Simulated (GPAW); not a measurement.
Consider ZnS (F-43m).

```cif
data_structure
_symmetry_space_group_name_H-M 'P 1'
_symmetry_Int_Tables_number 1
_cell_length_a 3.8212
_cell_length_b 3.8212
_cell_length_c 3.8212
_cell_angle_alpha 60.000
_cell_angle_beta 60.000
_cell_angle_gamma 60.000
_cell_volume 39.45
loop_
_atom_site_label
_atom_site_type_symbol
_atom_site_fract_x
_atom_site_fract_y
_atom_site_fract_z
_atom_site_occupancy
Zn1 Zn 0.75000 0.75000 0.75000 1
S2 S 0.00000 0.00000 0.00000 1
```

Absorber: atom 2, with 4 Zn at 2.34 Å (tetrahedral, site symmetry -43m). Method: GPAW, LDA, full core hole (charged cell), 8-atom cell with 5.4 Å between holes, 5×5×5 k points, dipole transitions, Gaussian full width 0.9 eV up to 4 eV, rising linearly to 3.5 eV at 25 eV.

The database entry behind the starting cell differs from later determinations by our own check (about 0.1 % short), so it need not match the best structure at ambient conditions.

Question: What does the S K edge look like?

Main maxima up to 24 eV above the zero (height): 2.9 eV (1.97), 4.1 eV (1.74), 6.5 eV (1.62) and 15.8 eV (1.12). A K edge sees empty p states on the absorber. The total-energy difference plus the lowest empty eigenvalue puts the zero at 2473.98 eV. One term is added: -16.82 eV, since the hole is spin-paired here and a spin-polarised one costs that much less in the free atom (computed apart). The photon energy is then 2457.16 eV. The functional and the charged cell's background leave an error in such absolute values: in the free atom LDA prices this hole 9.1 eV below PBE (computed apart), and PBE is itself good to a few eV.

The S K spectrum (energy from the lowest empty level; intensity scaled to a mean of 1 over the first 20 eV):

```tsv
E (eV)	intensity
-2.00	0.00
-1.25	0.00
-0.50	0.00
0.25	0.03
1.00	0.24
1.75	1.01
2.50	1.78
3.25	1.80
4.00	1.73
4.75	1.33
5.50	1.21
6.25	1.60
7.00	1.54
7.75	1.36
8.50	0.96
9.25	0.79
10.00	0.59
10.75	0.45
11.50	0.50
12.25	0.66
13.00	0.87
13.75	1.03
14.50	1.08
15.25	1.11
16.00	1.12
16.75	1.04
17.50	0.86
18.25	0.71
19.00	0.65
19.75	0.65
20.50	0.66
21.25	0.68
22.00	0.70
22.75	0.71
23.50	0.70
24.25	0.70
25.00	0.74
25.75	0.84
26.50	0.98
27.25	1.11
28.00	1.18
28.75	1.17
29.50	1.10
30.25	0.99
31.00	0.88
31.75	0.80
```

The holes are only 5.4 Å apart, so the shape is probably not converged with cell size; no larger cell was run here. The mesh is coarse (0.23 Å⁻¹ between points), so small maxima may be mesh ripples. Lifetime broadening is put in by hand, and intensities beyond about 20 eV depend on it and on the partial waves; weight that the partial waves miss at high energy is lost. The structure is a published determination, not relaxed.

Measured cost of the runs behind these results (GPAW, LDA, ZnS, cutoff 430 eV), all on 4 MPI ranks of Arm Neoverse V2, shared host:

| run | atoms | k-mesh | spectrum's k-mesh | empty bands | core hole | wall time |
| --- | --- | --- | --- | --- | --- | --- |
| SCF | 2 | 8×8×8 | – | – | – | 3.3 s |
| core-level spectrum | 8 | 3×3×3 | 5×5×5 | 97 | FCH | 25 s |

[Banner, clock and machine lines of the logs are left out without a mark of their own.]

[Logs are printed without paths, hosts, clocks, repeated set-up lines and the standing remarks that a program may print on its own settings, such as how far it seeks lower states.]

[Hosts, paths, dates, database ids (printed as entryN), source tags and the programs' standing remarks are cut or masked in the printed files.]

[Lists of maxima count a maximum above −3 eV only where it reaches 4 % of the highest in the window and stands out from its surroundings by 2 % of it (1.5 % where it reaches 55 %); shoulders and weaker maxima are passed over, and of the rest the first, up to two pre-edge ones and the few strongest are named.]
